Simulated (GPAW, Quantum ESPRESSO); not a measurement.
Consider TiSe2 (P-3m1).

```xyz
3
Lattice="3.5360 0.0000 0.0000 -1.7680 3.0623 0.0000 0.0000 0.0000 6.0040" Properties=species:S:1:pos:R:3 pbc="T T T"
Se    1.7680    1.0208    4.4718
Se    0.0000    2.0415    1.5322
Ti    0.0000    0.0000    0.0000
```

Absorber: atom 3, with 6 Se at 2.55 Å (octahedral, site symmetry -3m). Method: GPAW, PBE, excited-electron core hole (neutral cell), 12-atom cell with 7.0 Å between holes, 5×5×5 k points, dipole transitions, Gaussian full width 0.9 eV up to 4 eV, rising linearly to 3.5 eV at 25 eV.

Where do the maxima of the Ti L₃ edge fall?

Main maxima up to 30 eV above the zero (height): 0.5 eV (6.98), 2.3 eV (4.61) and 8.9 eV (0.61). At an L edge the dipole rule selects empty d (and weakly s) states on the absorber, and the strong line at the onset measures the empty part of its d band. 2p–3d multiplets, which reshape such L edges, aren't in a one-electron spectrum. The total-energy difference is 456.49 eV. Two terms are added: -1.50 eV, since the hole is spin-paired here and a spin-polarised one costs that much less in the free atom (computed apart); −2.13 eV, a third of the tabulated L₂–L₃ splitting, since the scalar-relativistic hole is their mean. The photon energy is then 452.85 eV. The tabulated edge of the element is 453.8 eV. The functional leaves an error of a few eV in such absolute values.

The Ti L₃ spectrum (energy from the lowest empty level; intensity scaled to a mean of 1 over the first 20 eV; polarised curves are means over the symmetry-equivalent atoms):

```
E (eV)  isotropic  ε ⊥ c  ε ∥ c
 -2.00       0.00   0.00   0.00
 -1.25       0.00   0.00   0.00
 -0.50       0.78   0.75   0.83
  0.25       6.44   6.50   6.31
  1.00       5.26   5.90   3.99
  1.75       3.41   3.15   3.92
  2.50       4.42   4.04   5.17
  3.25       1.12   1.09   1.17
  4.00       0.15   0.15   0.15
  4.75       0.01   0.01   0.01
  5.50       0.05   0.05   0.03
  6.25       0.16   0.19   0.12
  7.00       0.32   0.35   0.26
  7.75       0.44   0.47   0.38
  8.50       0.57   0.60   0.50
  9.25       0.59   0.60   0.56
 10.00       0.46   0.44   0.50
 10.75       0.41   0.39   0.46
 11.50       0.42   0.40   0.44
 12.25       0.39   0.39   0.39
 13.00       0.33   0.33   0.31
 13.75       0.29   0.30   0.27
 14.50       0.29   0.29   0.28
 15.25       0.31   0.31   0.32
 16.00       0.35   0.34   0.36
 16.75       0.37   0.36   0.38
 17.50       0.37   0.36   0.37
 18.25       0.36   0.36   0.36
 19.00       0.36   0.36   0.35
 19.75       0.37   0.37   0.36
 20.50       0.36   0.36   0.37
 21.25       0.35   0.35   0.36
 22.00       0.34   0.33   0.35
 22.75       0.33   0.32   0.34
 23.50       0.33   0.33   0.33
 24.25       0.33   0.33   0.33
 25.00       0.34   0.34   0.34
 25.75       0.35   0.35   0.35
 26.50       0.35   0.35   0.36
 27.25       0.35   0.35   0.36
 28.00       0.35   0.35   0.36
 28.75       0.35   0.36   0.35
 29.50       0.36   0.36   0.35
 30.25       0.36   0.37   0.35
 31.00       0.36   0.37   0.35
 31.75       0.37   0.38   0.34
```

One-electron theory leaves out the 2p–3d multiplets that shape measured L edges of 3d elements, and the L₂ edge isn't added. The unit cell's mesh shows no gap over 0.35 eV. That is right for a metallic compound; for a small-gap or correlated insulator it would be the fault of the functional or of the assumed magnetic order, and the hole would be screened too well. The mesh is coarse (0.23 Å⁻¹ between points), so small maxima may be mesh ripples. The structure is a published determination, not relaxed.

Wall times of the underlying runs (GPAW, PBE, TiSe2, cutoff 500 eV), all on 4 MPI ranks of Arm Neoverse V1, shared host:

| run | atoms | k-mesh | spectrum's k-mesh | empty bands | core hole | wall time |
| --- | --- | --- | --- | --- | --- | --- |
| SCF | 3 | 8×8×4 | – | – | – | 9.6 s |
| core-level spectrum | 12 | 4×4×4 | 5×5×5 | 177 | XCH | 12 min |

[Banner, clock and machine lines of the logs are left out without a mark of their own.]

[Logs are printed without paths, hosts, clocks, repeated set-up lines and the standing remarks that a program may print on its own settings, such as how far it seeks lower states.]

[Hosts, paths, dates, database ids (printed as entryN), source tags and the programs' standing remarks are cut or masked in the printed files.]

[Lists of maxima count a maximum above −3 eV only where it reaches 4 % of the highest in the window and stands out from its surroundings by 2 % of it (1.5 % where it reaches 55 %); shoulders and weaker maxima are passed over, and of the rest the first, up to two pre-edge ones and the few strongest are named.]

[This study's Quantum ESPRESSO runs used version 7.5.]
